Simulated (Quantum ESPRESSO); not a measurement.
# Angle-resolved view of monolayer H-MoTe2, part 3 of 6

Aim: the bands that angle-resolved photoemission would see on monolayer H-MoTe2, and the vacuum level. Spin–orbit coupling is left out of the bands unless a step names it.

What experiments report for this system:
- Band energy, valence band maximum at K minus valence band top at Gamma: 0.615 eV (ARPES (He I, 21.2 eV); pristine exfoliated monolayer, measured at 30-40 K). “Direct Measurement of the Electronic Structure and band gap nature of atomic-layer-thick 2H-MoTe2”, 2020, arxiv:2001.05894.

Quantum ESPRESSO 7.5; DFT, PBEsol, plane waves, ultrasoft GBRV pseudopotentials, scalar-relativistic (the session's first sound run).

So far, gap on the k-mesh (eV): step 2 (the crystal that the slab is cut from) 1.04.

## (4) Self-consistent run

The self-consistent run comes first.

scf.in reads:

```
&control
  calculation = 'scf'
  prefix = 'pes'
  outdir = './tmp'
  pseudo_dir = './pp'
  tprnfor = .true.
/
&system
  ibrav = 0
  nat = 3
  ntyp = 2
  ecutwfc = 40.0
  ecutrho = 200.0
  occupations = 'smearing'
  nbnd = 21
  smearing = 'fd'
  degauss = 0.00147
/
&electrons
  conv_thr = 1.8e-08
  mixing_beta = 0.3
  electron_maxstep = 120
  mixing_mode = 'local-TF'
/
ATOMIC_SPECIES
Te 127.6000 te_pbesol_v1.uspp.F.UPF
Mo 95.9500 mo_pbesol_v1.uspp.F.UPF
CELL_PARAMETERS angstrom
 3.560232820 0.000000000 0.000000000
 -1.780116410 3.083250630 0.000000000
 0.000000000 0.000000000 18.579975700
ATOMIC_POSITIONS crystal
Te 0.333333330 0.666666670 0.595799510
Mo 0.000000000 0.000000000 0.500000000
Te 0.333333330 0.666666670 0.404200490
K_POINTS automatic
12 12 1 0 0 0
```

The run is started by

```sh
$ OMP_NUM_THREADS=1 mpirun -n 4 pw.x -nk 4 -in scf.in > scf.out
```

The program printed:

```text
[banner, memory and clock lines left out]
Program PWSCF v.7.5 starts

          URL

     Message from routine setup:
     using ibrav=0 with symmetry is DISCOURAGED, use correct ibrav instead

     G-vector sticks info

     bravais-lattice index     =            0
     lattice parameter (alat)  =       6.7279  a.u.
     unit-cell volume          =    1376.3503 (a.u.)^3
     number of atoms/cell      =            3
     number of atomic types    =            2
     number of electrons       =        26.00
     number of Kohn-Sham states=           21
     kinetic-energy cutoff     =      40.0000  Ry
     charge density cutoff     =     200.0000  Ry
     scf convergence threshold =      1.8E-08
     mixing beta               =       0.3000
     number of iterations used =            8  local-TF  mixing
     Exchange-correlation= SLA  PW   PSX  PSC
                           (   1   4  10   8   0   0   0)

     celldm(1)=   6.727865  celldm(2)=   0.000000  celldm(3)=   0.000000
     celldm(4)=   0.000000  celldm(5)=   0.000000  celldm(6)=   0.000000

     crystal axes: (cart. coord. in units of alat)
               a(1) = (   1.000000   0.000000   0.000000 )
               a(2) = (  -0.500000   0.866025   0.000000 )
               a(3) = (   0.000000   0.000000   5.218753 )

     reciprocal axes: (cart. coord. in units 2 pi/alat)
               b(1) = (  1.000000  0.577351 -0.000000 )
               b(2) = (  0.000000  1.154701  0.000000 )
               b(3) = (  0.000000 -0.000000  0.191617 )

     PseudoPot. # 1 for Te read from file:
     ./pp/te_pbesol_v1.uspp.F.UPF
     Pseudo is Ultrasoft + core correction, Zval =  6.0
     Generated by new atomic code, or converted to UPF format
     Using radial grid of  891 points,  5 beta functions with:
                l(1) =   0
                l(2) =   0
                l(3) =   1
                l(4) =   1
                l(5) =   2
     Q(r) pseudized with  6 coefficients,  rinner =    1.800   1.800   1.800
                                                       1.800   1.800

     PseudoPot. # 2 for Mo read from file:
     ./pp/mo_pbesol_v1.uspp.F.UPF
     Pseudo is Ultrasoft + core correction, Zval = 14.0
     Generated by new atomic code, or converted to UPF format
     Using radial grid of  889 points,  6 beta functions with:
                l(1) =   0
                l(2) =   0
                l(3) =   1
                l(4) =   1
                l(5) =   2
                l(6) =   2
     Q(r) pseudized with  6 coefficients,  rinner =    1.000   1.000   1.000
                                                       1.000   1.000

     atomic species   valence    mass     pseudopotential
     Te                6.00   127.60000     Te( 1.00)
     Mo               14.00    95.95000     Mo( 1.00)

     12 Sym. Ops. (no inversion) found

   Cartesian axes

     site n.     atom                  positions (alat units)
         1        Te     tau(   1) = (  -0.0000000   0.5773500   3.1093305  )
         2        Mo     tau(   2) = (   0.0000000   0.0000000   2.6093765  )
         3        Te     tau(   3) = (  -0.0000000   0.5773500   2.1094225  )

     number of k points=    19  Fermi-Dirac smearing, width (Ry)=  0.0015
                       cart. coord. in units 2pi/alat
        k(    1) = (   0.0000000   0.0000000   0.0000000), wk =   0.0138889
        k(    2) = (   0.0000000   0.0962251   0.0000000), wk =   0.0833333
        k(    3) = (   0.0000000   0.1924502   0.0000000), wk =   0.0833333
        k(    4) = (   0.0000000   0.2886753   0.0000000), wk =   0.0833333
        k(    5) = (   0.0000000   0.3849004   0.0000000), wk =   0.0833333
        k(    6) = (   0.0000000   0.4811254   0.0000000), wk =   0.0833333
        k(    7) = (   0.0000000  -0.5773505   0.0000000), wk =   0.0416667
        k(    8) = (   0.0833333   0.1443376   0.0000000), wk =   0.0833333
        k(    9) = (   0.0833333   0.2405627   0.0000000), wk =   0.1666667
        k(   10) = (   0.0833333   0.3367878   0.0000000), wk =   0.1666667
        k(   11) = (   0.0833333   0.4330129   0.0000000), wk =   0.1666667
        k(   12) = (   0.0833333   0.5292380   0.0000000), wk =   0.1666667
        k(   13) = (   0.1666667   0.2886753   0.0000000), wk =   0.0833333
        k(   14) = (   0.1666667   0.3849004   0.0000000), wk =   0.1666667
        k(   15) = (   0.1666667   0.4811254   0.0000000), wk =   0.1666667
        k(   16) = (   0.1666667   0.5773505   0.0000000), wk =   0.0833333
        k(   17) = (   0.2500000   0.4330129   0.0000000), wk =   0.0833333
        k(   18) = (   0.2500000   0.5292380   0.0000000), wk =   0.1666667
        k(   19) = (   0.3333333   0.5773505   0.0000000), wk =   0.0277778

     Dense  grid:    65703 G-vectors     FFT dimensions: (  32,  32, 160)

     Smooth grid:    47187 G-vectors     FFT dimensions: (  27,  27, 144)

     Initial potential from superposition of free atoms

     starting charge      25.9986, renormalised to      26.0000

     negative rho (up, down):  2.358E-03 0.000E+00
     Starting wfcs are   21 randomized atomic wfcs

     per-process dynamical memory:    54.0 Mb

     Self-consistent Calculation

     iteration #  1     ecut=    40.00 Ry     beta= 0.30
     Davidson diagonalization with overlap
     ethr =  1.00E-02,  avg # of iterations =  6.1

     negative rho (up, down):  1.177E-03 0.000E+00

     total energy              =    -192.27654291 Ry
     estimated scf accuracy    <       0.54147205 Ry

     iteration #  2     ecut=    40.00 Ry     beta= 0.30
     Davidson diagonalization with overlap
     ethr =  2.08E-03,  avg # of iterations =  1.0

     negative rho (up, down):  3.537E-04 0.000E+00

     total energy              =    -192.25476809 Ry
     estimated scf accuracy    <       0.20426684 Ry

     iteration #  3     ecut=    40.00 Ry     beta= 0.30
     Davidson diagonalization with overlap
     ethr =  7.86E-04,  avg # of iterations =  1.6

     negative rho (up, down):  8.775E-05 0.000E+00

     total energy              =    -192.25650062 Ry
     estimated scf accuracy    <       0.03546987 Ry

     iteration #  4     ecut=    40.00 Ry     beta= 0.30
     Davidson diagonalization with overlap
     ethr =  1.36E-04,  avg # of iterations =  6.4

     negative rho (up, down):  4.869E-05 0.000E+00

     total energy              =    -192.25621005 Ry
     estimated scf accuracy    <       0.00838039 Ry

     iteration #  5     ecut=    40.00 Ry     beta= 0.30
     Davidson diagonalization with overlap
     ethr =  3.22E-05,  avg # of iterations =  4.2

     negative rho (up, down):  3.059E-05 0.000E+00

[...]
estimated scf accuracy    <       0.00213846 Ry

     iteration #  7     ecut=    40.00 Ry     beta= 0.30
     Davidson diagonalization with overlap
     ethr =  8.22E-06,  avg # of iterations =  2.1

     negative rho (up, down):  1.489E-03 0.000E+00

     total energy              =    -192.25665021 Ry
     estimated scf accuracy    <       0.00118882 Ry

     iteration #  8     ecut=    40.00 Ry     beta= 0.30
     Davidson diagonalization with overlap
     ethr =  4.57E-06,  avg # of iterations =  5.7

     negative rho (up, down):  1.244E-03 0.000E+00

     total energy              =    -192.25680548 Ry
     estimated scf accuracy    <       0.00060618 Ry

     iteration #  9     ecut=    40.00 Ry     beta= 0.30
     Davidson diagonalization with overlap
     ethr =  2.33E-06,  avg # of iterations =  1.4

     negative rho (up, down):  2.560E-03 0.000E+00

     total energy              =    -192.25687838 Ry
     estimated scf accuracy    <       0.00028625 Ry

     iteration # 10     ecut=    40.00 Ry     beta= 0.30
     Davidson diagonalization with overlap
     ethr =  1.10E-06,  avg # of iterations =  5.8

     negative rho (up, down):  2.333E-03 0.000E+00

     total energy              =    -192.25691708 Ry
     estimated scf accuracy    <       0.00002743 Ry

     iteration # 11     ecut=    40.00 Ry     beta= 0.30
     Davidson diagonalization with overlap
     ethr =  1.05E-07,  avg # of iterations =  2.0

     negative rho (up, down):  2.286E-03 0.000E+00

     total energy              =    -192.25692555 Ry
     estimated scf accuracy    <       0.00000453 Ry

     iteration # 12     ecut=    40.00 Ry     beta= 0.30
     Davidson diagonalization with overlap
     ethr =  1.74E-08,  avg # of iterations =  1.9

     negative rho (up, down):  2.306E-03 0.000E+00

     total energy              =    -192.25692612 Ry
     estimated scf accuracy    <       0.00000092 Ry

     iteration # 13     ecut=    40.00 Ry     beta= 0.30
     Davidson diagonalization with overlap
     ethr =  3.53E-09,  avg # of iterations =  1.0

     negative rho (up, down):  2.318E-03 0.000E+00

     total energy              =    -192.25692609 Ry
     estimated scf accuracy    <       0.00000036 Ry

     iteration # 14     ecut=    40.00 Ry     beta= 0.30
     Davidson diagonalization with overlap
     ethr =  1.40E-09,  avg # of iterations =  2.0

     negative rho (up, down):  2.319E-03 0.000E+00

     total energy              =    -192.25692619 Ry
     estimated scf accuracy    <       0.00000004 Ry

     iteration # 15     ecut=    40.00 Ry     beta= 0.30
     Davidson diagonalization with overlap
     ethr =  1.64E-10,  avg # of iterations =  2.4

     negative rho (up, down):  2.321E-03 0.000E+00

     End of self-consistent calculation

          k = 0.0000 0.0000 0.0000 (  5891 PWs)   bands (ev):

   -60.1899 -34.3562 -34.2568 -34.2568 -12.1824 -11.1769  -4.5461  -1.3112
    -1.3112  -1.1799  -0.5004  -0.5004   0.0791   3.4861   3.4861   3.7818
     3.7818   4.4523   4.9482   5.4517   6.5365

          k = 0.0000 0.0962 0.0000 (  5893 PWs)   bands (ev):

   -60.1893 -34.3545 -34.2648 -34.2587 -12.0891 -11.1133  -4.4439  -1.5278
    -1.4096  -1.2335  -0.6296  -0.3733   0.0637   3.1036   3.2408   3.5759
     3.5805   4.5986   5.0634   5.6268   6.9486

          k = 0.0000 0.1925 0.0000 (  5874 PWs)   bands (ev):

   -60.1878 -34.3500 -34.2863 -34.2637 -11.8185 -10.9295  -4.1626  -2.0975
    -1.8716  -1.0130  -0.9439  -0.3636  -0.0396   2.4304   2.6211   3.1047
     3.7859   4.9179   5.3952   5.9390   7.5541

          k = 0.0000 0.2887 0.0000 (  5862 PWs)   bands (ev):

   -60.1857 -34.3437 -34.3156 -34.2706 -11.4023 -10.6493  -3.8279  -2.8223
    -2.4940  -1.3090  -0.6895  -0.6461  -0.2989   1.9889   2.5952   2.6778
     3.9753   5.4032   5.9146   6.3433   7.2727

          k = 0.0000 0.3849 0.0000 (  5880 PWs)   bands (ev):

   -60.1836 -34.3447 -34.3374 -34.2775 -10.9076 -10.3232  -4.0424  -3.2214
    -3.0878  -1.6240  -0.9240  -0.5000  -0.3354   1.9451   2.1812   3.1006
     4.0914   5.8635   6.2079   6.4436   6.9110

          k = 0.0000 0.4811 0.0000 (  5892 PWs)   bands (ev):

   -60.1821 -34.3659 -34.3328 -34.2825 -10.4648 -10.0423  -4.6802  -3.8231
    -2.9588  -1.8316  -1.0677  -0.4137  -0.0534   1.9225   2.0686   3.5421
     4.1432   4.8384   6.3444   6.6915   7.2793

          k = 0.0000-0.5774 0.0000 (  5910 PWs)   bands (ev):

   -60.1815 -34.3737 -34.3312 -34.2844 -10.2760  -9.9272  -4.9598  -4.0579
    -2.9221  -1.9036  -1.1085  -0.2902   0.0550   1.8366   2.1607   3.7275
     4.1566   4.3201   6.3081   6.9814   7.2097

          k = 0.0833 0.1443 0.0000 (  5867 PWs)   bands (ev):

   -60.1883 -34.3514 -34.2791 -34.2625 -11.9070 -10.9895  -4.2510  -1.9082
    -1.7047  -1.0982  -0.9534  -0.2392   0.0065   2.6589   2.6684   3.1690
     3.7286   4.8213   5.2888   5.8617   7.4891

          k = 0.0833 0.2406 0.0000 (  5870 PWs)   bands (ev):

[...]
3.8961   5.2304   5.7228   6.2409   7.9139

          k = 0.0833 0.3368 0.0000 (  5883 PWs)   bands (ev):

[...]
3.9871   5.7975   6.3100   6.7178   6.9423

          k = 0.0833 0.4330 0.0000 (  5880 PWs)   bands (ev):

[...]
3.9866   5.5300   6.5677   6.7906   7.3780

          k = 0.0833 0.5292 0.0000 (  5883 PWs)   bands (ev):

[...]
3.9023   4.6106   6.9631   7.2068   7.4512

          k = 0.1667 0.2887 0.0000 (  5879 PWs)   bands (ev):

[...]
3.9498   5.7338   6.2384   6.7186   7.5337

          k = 0.1667 0.3849 0.0000 (  5869 PWs)   bands (ev):

[...]
3.9893   6.2205   6.6329   6.8442   7.3452

          k = 0.1667 0.4811 0.0000 (  5882 PWs)   bands (ev):

[...]
4.0740   5.2785   7.2327   7.2661   7.7375

          k = 0.1667 0.5774 0.0000 (  5886 PWs)   bands (ev):

   -60.1810 -34.3643 -34.3297 -34.3022 -10.1496  -9.8297  -4.6313  -4.0319
    -2.8506  -2.2549  -1.6970  -1.1028   0.2348   1.7900   2.4362   2.9029
     4.1298   4.7601   7.3849   7.4858   7.9722

          k = 0.2500 0.4330 0.0000 (  5877 PWs)   bands (ev):

   -60.1815 -34.3523 -34.3312 -34.3059 -10.3289  -9.9366  -4.1798  -3.7070
    -2.6952  -2.4233  -2.2437  -0.8978   0.1106   1.8791   2.2111   2.5330
     4.1655   5.8414   6.8119   7.3401   7.4109

          k = 0.2500 0.5292 0.0000 (  5894 PWs)   bands (ev):

   -60.1808 -34.3541 -34.3289 -34.3174 -10.0763  -9.7712  -4.2498  -4.0119
    -2.9174  -2.4327  -2.4272  -1.1344   0.3066   1.6502   2.4843   2.6825
     4.3742   5.2253   6.3805   7.6085   8.2300

          k = 0.3333 0.5774 0.0000 (  5895 PWs)   bands (ev):

   -60.1805 -34.3463 -34.3300 -34.3280  -9.9854  -9.7080  -4.0869  -3.9359
    -3.3876  -2.5199  -2.4739  -1.2226   0.4429   1.4739   2.3573   2.9696
     4.5267   5.4632   5.6055   7.8331   8.8377

     the Fermi energy is     0.9017 ev

!    total energy              =    -192.25692620 Ry
     estimated scf accuracy    <          1.3E-09 Ry
     smearing contrib. (-TS)   =      -0.00000000 Ry
     internal energy E=F+TS    =    -192.25692620 Ry

     The total energy is F=E-TS. E is the sum of the following terms:
     one-electron contribution =    -763.49678422 Ry
     hartree contribution      =     383.23389421 Ry
     xc contribution           =     -47.98909836 Ry
     ewald contribution        =     235.99506218 Ry

     convergence has been achieved in  15 iterations

     negative rho (up, down):  2.321E-03 0.000E+00

     Forces acting on atoms (cartesian axes, Ry/au):

     atom    1 type  1   force =     0.00000000    0.00000000    0.00321851
     atom    2 type  2   force =     0.00000000    0.00000000    0.00000000
     atom    3 type  1   force =     0.00000000   -0.00000000   -0.00321851

     Total force =     0.004552     Total SCF correction =     0.000051

     XML data file, charge density, pseudopotentials, collected wavefunctions

                                        0.00s GPU  (     316 calls)
```

Elapsed: 21 s, on 4 MPI ranks of Arm Neoverse V2, shared host; 85 s of CPU time.

Numbers from this step:

| Property | Result |
| --- | --- |
| free energy | -2615.7887 eV |
| Fermi energy | 0.9017 eV |
| gap on the k-mesh | 1.031 eV |

Between step 2 and this run (Te2Mo) the value for the gap on the k-mesh moves from 1.04 eV to 1.03 eV.

## (5) Planar potential and vacuum level

pp.x writes the bare plus Hartree potential and average.x takes its planar mean, whose flat part in the vacuum is the vacuum level.

pp.in reads:

```
&inputpp
  prefix = 'pes'
  outdir = './tmp'
  filplot = 'v.dat'
  plot_num = 11
/
```

average.in reads:

```
1
v.dat
1.0
400
3
3.779
```

The run is started by

```sh
$ OMP_NUM_THREADS=1 pp.x -in pp.in > pp.out
$ OMP_NUM_THREADS=1 average.x < average.in > average.out
```

The program printed:

```text
[banner, memory and clock lines left out]
Program POST-PROC v.7.5 starts

          URL

     ./tmp/pes.save/

     IMPORTANT: XC functional enforced from input :
     Exchange-correlation= PBESOL
                           (   1   4  10   8   0   0   0)
     Any further DFT definition will be discarded
     Please, verify this is what you really want

     G-vector sticks info

     negative rho (up, down):  2.321E-03 0.000E+00

     Calling punch_plot, plot_num =  11
     Writing data to file  v.dat
     Message from routine chdens:
     namelist plot not found or invalid, exiting
```

It took 1.8 s on 1 MPI rank.

This step gave:

```
ionisation potential, upper face                                    : 4.981 eV
upper vacuum level less the lowest empty level (Kohn–Sham affinity) : 3.950 eV
ionisation potential, lower face                                    : 4.981 eV
```

From the valence-band maximum. The planar mean, electrostatic potential by z:

| z (Å) | planar mean, electrostatic potential (eV) |
| --- | --- |
| 0.0 | 4.98 |
| 0.5 | 4.98 |
| 1.0 | 4.98 |
| 1.5 | 4.98 |
| 2.0 | 4.98 |
| 2.5 | 4.98 |
| 3.0 | 4.98 |
| 3.5 | 4.98 |
| 4.0 | 4.98 |
| 4.5 | 4.97 |
| 5.0 | 4.92 |
| 5.5 | 4.74 |
| 6.0 | 4.02 |
| 6.5 | 1.30 |
| 7.0 | 10.1 |
| 7.5 | 21.7 |
| 8.0 | 9.90 |
| 8.5 | -4.36 |
| 9.0 | -16.3 |
| 9.5 | -18.3 |
| 10.0 | -5.51 |
| 10.5 | 6.72 |
| 11.0 | 21.4 |
| 11.5 | 13.0 |
| 12.0 | 1.06 |
| 12.5 | 3.78 |
| 13.0 | 4.68 |
| 13.5 | 4.91 |
| 14.0 | 4.96 |
| 14.5 | 4.98 |
| 15.0 | 4.98 |
| 15.5 | 4.98 |
| 16.0 | 4.98 |
| 16.5 | 4.98 |
| 17.0 | 4.98 |
| 17.5 | 4.98 |
| 18.0 | 4.98 |
| 18.5 | 4.98 |

(Part 3 of 6 ends here.)

[Logs are printed without paths, hosts, clocks, repeated set-up lines and the standing remarks that a program may print on its own settings, such as how far it seeks lower states.]

[Hosts, paths, dates, database ids (printed as entryN), source tags and the programs' standing remarks are cut or masked in the printed files.]

[Maps of the electrostatic potential energy from the unnamed code leave out the sawtooth potential of an applied field or a dipole correction, so their vacuum need not be flat; work functions include it.]
